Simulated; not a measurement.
# Calculated records

**YbS (Fm-3m): phonons and vibrational spectra**

The structure is cubic, space group Fm-3m (No. 225). Conventional cell: a = 5.598 Å, b = 5.598 Å, c = 5.598 Å, α = 90.00°, β = 90.00°, γ = 90.00°. Yb has 6 S at 2.80 Å nearest. S has 6 Yb at 2.80 Å nearest. Farther neighbours and most contacts between anions are not listed.

```
Yb S
1.0
     0.00000    2.79925    2.79925
     2.79925    0.00000    2.79925
     2.79925    2.79925    0.00000
Yb S
1 1
Cartesian
  2.7992 2.7992 2.7992
  0.0000 0.0000 0.0000
```

* method: DFT PBEsol+U, scalar-relativistic, plane waves, PAW
* program: unnamed code
* settings of one run: cutoff 420 eV, 8×8×8 k-mesh, fixed occupations, U eff Yb: 6.0 eV, Hubbard terms Yb f U_eff 6 eV
* cost: 3 runs, 28 s in all on 4 threads of Arm Neoverse V2, shared host (the runs of this entry)
* notes: The database entry behind the starting cell differs from later determinations by our own check (about 0.3 % short). The program’s warnings: field response mesh resolution and metallic iterate. With the field response the log warns that the k mesh is coarse for the force constants too, so the frequencies may not be converged. The phonon runs are without spin polarisation, although Yb often carries a moment. Spin-orbit coupling is left out, which can matter for the heavy elements here. With the macroscopic field of the longitudinal modes the top of the zone-centre spectrum lies at 267 cm⁻¹, against 195 cm⁻¹ without it. These are harmonic frequencies at zero temperature: anharmonic shifts, linewidths and thermal expansion are left out.
* space group after relaxation (within 0.01 Å): Fm-3m
* volume per atom: 21.9 Å³
* gap on the k-mesh: 0.625 eV
* highest optical mode at the zone centre (no LO-TO term): 195 cm⁻¹
* top of the zone-centre spectrum with the field: 267 cm⁻¹
* lowest optical zone-centre mode: 195 cm⁻¹
* mean high-frequency dielectric constant: 7.84
* mean static dielectric constant: 14.7
* largest Born charge (third of the trace): 2.51 e
* imaginary modes at Γ (the only wavevector solved): none

The structure is stable against zone-centre distortions, since no mode there is imaginary; other wavevectors were not solved, so zone-boundary instabilities are untested. Without the field, the optical modes at Γ form one degenerate level at 195 cm⁻¹.

[Logs are printed without paths, hosts, clocks, repeated set-up lines and the standing remarks that a program may print on its own settings, such as how far it seeks lower states.]

[Hosts, paths, dates, database ids (printed as entryN), source tags and the programs' standing remarks are cut or masked in the printed files.]
